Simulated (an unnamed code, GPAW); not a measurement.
**Accuracy in the optics of BiAsSe2 (model structure)**

Settings are changed, step by step, from a base run on BiAsSe2 (model structure). The structure is a model built here, which may or may not match a known phase. It was built so: 1 of the 2 Bi atoms of the cell replaced by As in the C2/m structure of BiSe. The cell is first relaxed with the unnamed code.

Main program and level: GPAW 26.7.0; DFT, RPBE, plane-wave PAW (GPAW data sets), scalar-relativistic, RPA, optical limit.

### 1. Starting point

The structure is monoclinic, space group Cm (No. 8). Conventional cell: a = 5.865 Å, b = 5.581 Å, c = 10.930 Å, α = 90.00°, β = 95.00°, γ = 90.00°. Nearest to Bi lie 5 Se at 2.68 to 3.13 Å. Nearest to Se lie 1 As at 2.68 Å and 4 Bi at 2.84 to 3.13 Å. Nearest to Se lie 1 Bi at 2.68 Å and 3 As at 2.84 to 2.85 Å. As has 4 Se at 2.68 to 2.85 Å nearest. 1 of the 2 Bi atoms of the cell replaced by As in the C2/m structure of BiSe. Farther neighbours and most contacts between anions are not listed.

### 2. Relaxation

The structure was built or cut out here, so it is relaxed before any spectrum is computed.

This step: DFT, RPBE, plane-wave PAW, default files, scalar-relativistic, relaxation (unnamed code).

input.yaml

```yaml
crystal:
  lattice:
    - [2.93259091, -2.7906085, 0.0]
    - [2.93259091, 2.7906085, 0.0]
    - [-0.95295173, 0.0, 10.88793465]
  atoms:
    - { symbol: Bi, position: [0.8018, 0.8018, 0.6482] }
    - { symbol: Se, position: [0.2689, 0.2689, 0.5971] }
    - { symbol: Se, position: [0.7311, 0.7311, 0.4029] }
    - { symbol: As, position: [0.1982, 0.1982, 0.3518] }
kpoints:
  mp_grid: { grid: [6, 6, 2] }
scf:
  occupations: { method: fermi_dirac, width: 0.05 }
hamiltonian:
  xc: rpbe
output:
  forces: true
  stress: true
relax:
  f_tol: 0.02
  max_steps: 50
  cell: {}
```

On the command line:

```bash
$ dft run input.yaml --threads 1 --pin off --max-ram 4096MiB --backend cpu --events-out ev --progress --plain --runs-dir out
```

Numbers of over 12 decimals in the logs are rounded to 6 here.

Output:

```text
Engine: dft, x86_64-unknown-linux-gnu
Pseudopotentials: kind: paw
Pseudopotential: Bi, paw, valence charge 15, recommended cutoff 420 eV (normal), Bi.paw
Pseudopotential: Se, paw, valence charge 16, recommended cutoff 420 eV (normal), Se.paw
Pseudopotential: As, paw, valence charge 15, recommended cutoff 420 eV (normal), As.paw
Functional definition: RPBE
  parameter kappa = 0.804
[...]
cell:  # Å, volume = 123.2386 Å³
    - [3.198831, -3.103495, -0.093528]
    - [3.198831, 3.103495, -0.093528]
    - [-1.386710, 0, 6.247439]
  atoms:
    - { symbol: Bi, position: [0.875467, 0.875467, 0.766918] }
    - { symbol: Se, position: [0.278579, 0.278579, 0.706123] }
    - { symbol: Se, position: [0.745662, 0.745662, 0.276006] }
    - { symbol: As, position: [0.100292, 0.100292, 0.250953] }
[key lines of the parts left out:]
SCF converged after 7 iterations
Free energy (F): -28224.620778 eV
Fermi energy:    7.837671 eV
P = ⅓ Tr σ = 0.0011 GPa (0.011 kbar)
```

Run time: 6.2 min. Hardware: 1 thread of Intel Xeon Platinum 8488C (Sapphire Rapids), shared host; peak memory 0.55 GiB.

Relaxation path (22 of 42):

```tsv
step	energy less that of the first step (eV)	largest force component (eV/Å)	pressure (GPa)	volume (Å³)
1	0.0000	1.8836	2.88	178.21
3	-0.4143	0.3360	0.25	188.11
5	-0.5218	0.1930	-0.09	196.38
7	-0.5310	0.0137	-0.01	196.61
9	-0.5317	0.0108	-0.01	194.62
11	-0.5389	0.1020	0.31	176.94
13	-0.5695	0.2186	0.76	160.99
15	-0.6516	0.2648	-0.82	155.13
17	-0.6563	0.7526	1.27	144.98
19	-0.7027	0.1232	-0.06	147.43
21	-0.7073	0.0261	-0.01	145.06
22	-0.7086	0.0447	-0.02	143.56
24	-0.7162	0.1526	0.01	136.74
26	-0.7995	0.3935	0.08	125.93
28	-0.9839	0.4939	0.70	115.93
30	-1.0377	0.3311	2.28	111.70
32	-1.1079	0.2396	0.38	118.92
34	-1.1239	0.0310	0.07	120.76
36	-1.1264	0.0221	0.09	122.04
38	-1.1268	0.0105	0.00	122.68
40	-1.1283	0.0079	0.02	123.01
42*	-1.1284	0.0090	0.00	123.24
```

Relaxation steps marked * repeat the geometry before them on a plane-wave basis chosen anew for their cell, so energy and pressure can jump there. Other such steps can lie between the rows shown. Relaxation steps 6, 17 were tried and not accepted.

The run keeps the 2 symmetry operations that it works with, so distortions that break them were not tested.

```tsv
cell as run	before	after	change
a (Å)	4.048	4.458	+10.1 %
b (Å)	4.048	4.458	+10.1 %
α (°)	93.62	100.14	+7.0 %
β (°)	93.62	100.14	+7.0 %
γ (°)	87.16	88.24	+1.2 %
```

The atoms that moved most (Å, along periodic axes as changes of fractional coordinates times the final cell, across vacuum about the mean position):

```tsv
atom	dx	dy	dz	length
As4	-0.632	0.000	0.044	0.634
Bi1	0.452	0.000	0.072	0.458
Se3	0.174	0.000	-0.366	0.405
Se2	0.006	0.000	0.250	0.250
```

Final coordinates:

```xyz
4
Lattice="3.1988 -3.1035 -0.0935 3.1988 3.1035 -0.0935 -1.3867 0.0000 6.2474" Properties=species:S:1:pos:R:3
Bi    4.5374    0.0000    4.6275
Se    0.8031    0.0000    4.3594
Se    4.3878    0.0000    1.5849
As    0.2936    0.0000    1.5491
```

The relaxation ends with a largest force component of 0.0090 eV/Å.

### 3. Ground state

First the ground state: is it a metal or has it a gap?

This step: DFT, RPBE, plane-wave PAW (GPAW data sets), scalar-relativistic, ground state (GPAW 26.7.0).

gs.py

```python
from ase import Atoms
from ase.dft.bandgap import bandgap
from gpaw import GPAW, PW, FermiDirac

atoms = Atoms(['Bi', 'Se', 'Se', 'As'],
              cell=[[3.198831173700, -3.103495039600, -0.093527636000],
                    [3.198831173700, 3.103495039600, -0.093527636000],
                    [-1.386710459900, 0.000000000000, 6.247439496400]],
              scaled_positions=[[0.875466980500, 0.875466980500, 0.766917581200],
                                [0.278578541900, 0.278578541900, 0.706122819900],
                                [0.745662439800, 0.745662439800, 0.276006266000],
                                [0.100292037800, 0.100292037800, 0.250953332900]],
              pbc=[True, True, True])
atoms.calc = GPAW(mode=PW(450), xc='RPBE', kpts={'size': (5, 5, 4), 'gamma': True},
                  occupations=FermiDirac(0.05), maxiter=150, txt='gs.txt')
print('energy (eV)', atoms.get_potential_energy())
print('Fermi level (eV)', atoms.calc.get_fermi_level())
print('valence electrons', atoms.calc.get_number_of_electrons())
print('gap (eV)', bandgap(atoms.calc, output=None)[0])
print('direct gap (eV)', bandgap(atoms.calc, direct=True, output=None)[0])
atoms.calc.write('gs.gpw')
```

On the command line:

```bash
$ OMP_NUM_THREADS=1 python gs.py
```

Output:

```text
__  _  _
 | _ |_)|_||  |
 |__||  | ||/\| - 26.7.0

Versions:
  Python: 3.12.14
  ASE:    3.29.0
  Numpy:  2.5.5
  Scipy:  1.18.1
  Libxc:  7.0.0

Input parameters:
  mode=PW(ecut=450.000000),
  kpts=MonkhorstPack(size=(5, 5, 4), gamma=True),
  maxiter=150,
  occupations=Occupations(name='fermi-dirac', width=0.05, fixmagmom=False),
  xc=XC(name='RPBE')

Diagonalizing LCAO Hamiltonian
Converting LCAO to pw mode

[...]
| band index |      eig [eV] | occ [0-2] |
|          0 |       -18.894 |     2.000 |
|        ... |               |           |
|          8 |        -4.297 |     2.000 |
|          9 |        -0.463 |     2.000 |
[...]
|         19 |         7.781 |     0.000 |
|         20 |         8.562 |     0.000 |

No gap
No difference between direct/indirect transitions

--- standard output ---
energy (eV) -14.923653
Fermi level (eV) 4.857742
valence electrons 32.0
gap (eV) 0.0
direct gap (eV) 0.0
[key lines of the parts left out:]
Converged in 11 steps
Free energy:     -14.932918
dipole moment: (1.767014, 0.000000, 1.096503)  # |e|*Ang
```

Numbers from this step:

| Item | Value |
| --- | --- |
| energy | -14.92 eV |
| Fermi energy | 4.858 eV |
| electrons | 32 |

There are states at the Fermi level within the smearing, so the occupations stay smeared and the carriers get a Drude term.

### 4. Bands for the response

At the fixed density, many empty bands are solved on the mesh of the response, since the spectrum sums over them.

This step: DFT, RPBE, plane-wave PAW (GPAW data sets), scalar-relativistic, bands at fixed density (GPAW 26.7.0).

nscf.py

```python
from ase.dft.bandgap import bandgap
from gpaw import GPAW, FermiDirac

calc = GPAW('gs.gpw').fixed_density(kpts={'size': (8, 8, 6), 'gamma': True}, nbands=79, convergence={'bands': 73},
                                    occupations=FermiDirac(0.05), txt='nscf.txt')
print('gap (eV)', bandgap(calc, output=None)[0])
print('direct gap (eV)', bandgap(calc, direct=True, output=None)[0])
print('top band over the Fermi level (eV)', min(calc.get_eigenvalues(kpt=k)[72] for k in range(len(calc.get_ibz_k_points()))) - calc.get_fermi_level())
calc.write('full.gpw', mode='all')
```

On the command line:

```bash
$ OMP_NUM_THREADS=1 python nscf.py
```

Output:

```text
Diagonalizing LCAO Hamiltonian
Converting LCAO to pw mode
convergence criteria:
- Maximum integral of absolute [eigenst]ate change: 4e-08 eV^2 / valence electron
maximum number of iterations: 150

SCF iterations
|iter     |      energy | eigst |  dens |
|iter:   1||             | +3.68 |       |
|iter:   2||             | +2.47 |       |
|iter:   3||             | +1.47 |       |
[...]
|iter:  18||             | -7.04 |       |
|iter:  19||             | -7.38 |       |
|iter:  20||             | -7.72c|       |
SCF steps: 20
  __  _  _
 | _ |_)|_||  |
 |__||  | ||/\| - 26.7.0

Versions:
  Python: 3.12.14
  ASE:    3.29.0
  Numpy:  2.5.5
  Scipy:  1.18.1
  Libxc:  7.0.0

Input parameters:
  mode=PW(ecut=450.000000),
  convergence={'bands': 73},
  gpts=array([24, 24, 32]),
  kpts=MonkhorstPack(size=(8, 8, 6), gamma=True),
  maxiter=150,
  nbands=79,
  occupations=Occupations(name='fermi-dirac', width=0.05, fixmagmom=False),
  parallel={},
  xc=XC(name='RPBE')

--- standard output ---
gap (eV) 0.0
direct gap (eV) 0.0
top band over the Fermi level (eV) 28.255233
```

### 5. Dielectric function, RPA

Transitions between filled and empty bands, summed over the zone, give the optical response, so mesh, band count and broadening shape it.

The induced potential is part of this response.

This step: DFT, RPBE, plane-wave PAW (GPAW data sets), scalar-relativistic, RPA, optical limit (GPAW 26.7.0).

df.py

```python
from gpaw.response.df import DielectricFunction

df = DielectricFunction('full.gpw', frequencies={'type': 'nonlinear', 'domega0': 0.03, 'omega2': 8},
                        ecut=50,
                        eta=0.1,
                        nbands=73,
                        rate=0.1,
                        txt='df.txt')
for direction in ['x', 'y', 'z']:
    df.get_dielectric_function(xc='RPA', direction=direction, filename=f'df_{direction}.csv')
```

On the command line:

```bash
$ OMP_NUM_THREADS=1 python df.py
```

Output:

```text
Using integrator: PointIntegrator
NonLinearFrequencyDescriptor(from 0.000 to 53.918 eV, 475 points)
Nonperiodic BCs:  [False False False]
Using integrator: PointIntegrator
NonLinearFrequencyDescriptor(from 0.000 to 53.918 eV, 475 points)
Nonperiodic BCs:  [False False False]
Using integrator: PointIntegrator

Calculating chi0 body with:
    Ground state adapter containing:
    Number of spins: 1
    Number of kpoints: 384
    Number of irreducible kpoints: 114
    Number of completely occupied states: 15
    Number of partially occupied states: 18

[...]
Integral kind: spectral function wings

Calculating drude chi0 with:
    Number of frequency points:475
    Plasma frequency decay rate: 0.1 eV

    Ground state adapter containing:
    Number of spins: 1
    Number of kpoints: 384
    Number of irreducible kpoints: 114
    Number of completely occupied states: 15
    Number of partially occupied states: 18

Symmetries of q_c:
    Direct symmetries (Uq -> q): 2
    Indirect symmetries (TUq -> q): 2
In total 4 allowed symmetries.

114 groups of equivalent kpoints. 70.3125% reduction.

Integral kind: intraband
Plasma frequency:
[[3.19+0.j   0.  -0.j   0.  -1.82j]
 [0.  -0.j   3.47-0.j   0.  +0.j  ]
 [0.  -1.82j 0.  +0.j   4.49+0.j  ]]
```

Read-outs, printed or worked out from the files:

| Item | Value |
| --- | --- |
| centre of weight of the strongest loss peak in the window | 17.10 eV |

The Im ε has structure finer than the step of the table below, so its rows give means over 1 eV, whole bins alone (the curve runs from 0.305 to 25.0 eV). Peaks (eV: height): E ∥ x 3.3: 8.70; E ∥ y 2.4: 17.7; E ∥ z 2.7: 14.4.

Sum at mesh points, not converged in k. Table of Im ε by photon energy; means over each step:

```tsv
photon energy (eV)	E ∥ x	E ∥ y	E ∥ z
1	10.7	22.7	22.4
2	4.89	13.5	8.58
3	7.10	9.45	11.2
4	7.03	4.31	6.39
5	6.28	2.53	3.74
6	4.75	1.65	1.95
7	3.90	2.24	0.995
8	3.97	2.26	1.70
9	4.18	2.02	2.28
10	2.48	1.89	2.36
11	1.58	1.55	1.51
12	1.19	1.24	0.981
13	0.976	1.16	0.809
14	0.799	1.10	0.830
15	0.607	0.903	0.766
16	0.412	0.811	0.526
17	0.353	0.623	0.493
18	0.303	0.511	0.492
19	0.271	0.390	0.370
20	0.246	0.324	0.318
21	0.212	0.274	0.288
22	0.180	0.236	0.259
23	0.164	0.218	0.251
24	0.200	0.246	0.257
```

### 6. Broadening, 0.02 eV

The broadening is typed; it stands in for lifetimes and for the finite mesh, and it sets peak heights.

df.py

```python
from gpaw.response.df import DielectricFunction

df = DielectricFunction('full.gpw', frequencies={'type': 'nonlinear', 'domega0': 0.03, 'omega2': 8},
                        ecut=50,
                        eta=0.02,
                        nbands=73,
                        rate=0.1,
                        txt='df.txt')
for direction in ['x']:
    df.get_dielectric_function(xc='RPA', direction=direction, filename=f'df_{direction}.csv')
```

On the command line:

```bash
$ OMP_NUM_THREADS=1 python df.py
```

Output:

```text
Using integrator: PointIntegrator
NonLinearFrequencyDescriptor(from 0.000 to 53.918 eV, 475 points)
Nonperiodic BCs:  [False False False]
Using integrator: PointIntegrator
NonLinearFrequencyDescriptor(from 0.000 to 53.918 eV, 475 points)
Nonperiodic BCs:  [False False False]
Using integrator: PointIntegrator

Calculating chi0 body with:
    Ground state adapter containing:
    Number of spins: 1
    Number of kpoints: 384
    Number of irreducible kpoints: 114
    Number of completely occupied states: 15
    Number of partially occupied states: 18

[...]
Integral kind: spectral function wings

Calculating drude chi0 with:
    Number of frequency points:475
    Plasma frequency decay rate: 0.1 eV

    Ground state adapter containing:
    Number of spins: 1
    Number of kpoints: 384
    Number of irreducible kpoints: 114
    Number of completely occupied states: 15
    Number of partially occupied states: 18

Symmetries of q_c:
    Direct symmetries (Uq -> q): 2
    Indirect symmetries (TUq -> q): 2
In total 4 allowed symmetries.

114 groups of equivalent kpoints. 70.3125% reduction.

Integral kind: intraband
Plasma frequency:
[[3.19+0.j   0.  -0.j   0.  -1.82j]
 [0.  -0.j   3.47-0.j   0.  +0.j  ]
 [0.  -1.82j 0.  +0.j   4.49+0.j  ]]
```

Read-outs, printed or worked out from the files:

| Quantity | Value |
| --- | --- |
| centre of weight of the strongest loss peak in the window | 17.05 eV |

The Im ε has structure finer than the step of the table below, so its rows give means over 1 eV, whole bins alone (the curve runs from 0.305 to 25.0 eV). Peaks (eV: height): base run 3.3: 8.70; broadening, 0.02 eV 0.6: 25.4, 0.9: 22.3, 1.0: 15.5, 3.3: 11.5, 3.8: 9.79, 4.6: 8.58.

The runs together. Im ε against photon energy; means over each step:

```tsv
photon energy (eV)	base run	broadening, 0.02 eV
1	10.7	11.6
2	4.89	4.72
3	7.10	7.44
4	7.03	7.11
5	6.28	6.41
6	4.75	4.78
7	3.90	3.86
8	3.97	4.02
9	4.18	4.35
10	2.48	2.47
11	1.58	1.53
12	1.19	1.16
13	0.976	0.965
14	0.799	0.789
15	0.607	0.597
16	0.412	0.395
17	0.353	0.341
18	0.303	0.295
19	0.271	0.265
20	0.246	0.241
21	0.212	0.207
22	0.180	0.175
23	0.164	0.157
24	0.200	0.199
```

The centre of weight of the strongest loss peak goes from 17.1 to 17.0 eV.

### 7. A changed input

In this try the input is made faulty on purpose, to show what that does.

df.py: that of step 6 with these lines changed.

```diff
@@ -4,4 +4,4 @@
                         ecut=50,
-                        eta=0.02,
-                        nbands=73,
+                        eta=0.1,
+                        nbands=17,
                         rate=0.1,
```

On the command line:

```bash
$ OMP_NUM_THREADS=1 python df.py
```

Output:

```text
Using integrator: PointIntegrator
NonLinearFrequencyDescriptor(from 0.000 to 26.267 eV, 372 points)
Nonperiodic BCs:  [False False False]
Using integrator: PointIntegrator
NonLinearFrequencyDescriptor(from 0.000 to 26.267 eV, 372 points)
Nonperiodic BCs:  [False False False]
Using integrator: PointIntegrator

Calculating chi0 body with:
    Ground state adapter containing:
    Number of spins: 1
    Number of kpoints: 384
    Number of irreducible kpoints: 114
    Number of completely occupied states: 15
    Number of partially occupied states: 18

    Linear response parametrization:
    q_c: [0.0, 0.0, 0.0]
    Number of frequency points: 372
    Planewave cutoff: 50.0
    Number of bands: 17
    Number of planewaves: 101
    Broadening (eta): 0.1

Integrating chi0 body.

Symmetries of q_c:
    Direct symmetries (Uq -> q): 2
    Indirect symmetries (TUq -> q): 2
In total 4 allowed symmetries.

114 groups of equivalent kpoints. 70.3125% reduction.

Integral kind: spectral function

Calculating chi0 optical extensions with:
    Ground state adapter containing:
    Number of spins: 1
    Number of kpoints: 384
    Number of irreducible kpoints: 114
    Number of completely occupied states: 15
    Number of partially occupied states: 18

    Linear response parametrization:
    Number of frequency points: 372
    Planewave cutoff: 50.0
    Number of bands: 17
    Number of planewaves: 101
    Broadening (eta): 0.1
Integrating chi0 head and wings.

Symmetries of q_c:
    Direct symmetries (Uq -> q): 2
    Indirect symmetries (TUq -> q): 2
In total 4 allowed symmetries.

114 groups of equivalent kpoints. 70.3125% reduction.

Integral kind: spectral function wings

Calculating drude chi0 with:
    Number of frequency points:372
    Plasma frequency decay rate: 0.1 eV

    Ground state adapter containing:
    Number of spins: 1
    Number of kpoints: 384
    Number of irreducible kpoints: 114
    Number of completely occupied states: 15
    Number of partially occupied states: 18

Symmetries of q_c:
    Direct symmetries (Uq -> q): 2
    Indirect symmetries (TUq -> q): 2
In total 4 allowed symmetries.

114 groups of equivalent kpoints. 70.3125% reduction.

Integral kind: intraband
Plasma frequency:
[[3.19+0.j   0.  -0.j   0.  -1.82j]
 [0.  -0.j   3.47-0.j   0.  +0.j  ]
 [0.  -1.82j 0.  +0.j   4.49+0.j  ]]
```

The run finished. A setting was moved off its sound value on purpose, so it serves as a test and not as the result.

The fault put into the input: too few bands in the response.

The cure is to go back to the base run's input.

Another loss peak is now the strongest, at 6.95 eV against 17.1 eV before.

The runs together. Table of Im ε by photon energy; read off at these points:

```tsv
photon energy (eV)	sound run	this run
1.0	11.7	7.44
2.0	5.08	2.44
3.0	6.54	3.68
3.3	8.69	4.10
4.0	6.65	3.35
5.0	6.30	1.05
6.0	4.81	0.175
7.0	3.81	0.0538
8.0	3.67	0.0231
9.0	4.71	0.0176
10.0	2.26	0.0509
11.0	1.54	0.0741
12.0	1.17	0.0331
13.0	0.926	0.0116
14.0	0.781	0.0188
15.0	0.598	0.0223
16.0	0.407	0.00349
17.0	0.353	0.00200
18.0	0.294	0.00159
19.0	0.269	0.00134
20.0	0.238	0.00117
21.0	0.213	0.00110
22.0	0.184	0.00120
23.0	0.168	0.00220
24.0	0.204	0.0476
```

[end of part 1 of 2]

[Machine, clock and banner lines and Python warnings are left out of the logs.]

[Logs are printed without paths, hosts, clocks, repeated set-up lines and the standing remarks that a program may print on its own settings, such as how far it seeks lower states.]

[Hosts, paths, dates, database ids (printed as entryN), source tags and the programs' standing remarks are cut or masked in the printed files.]
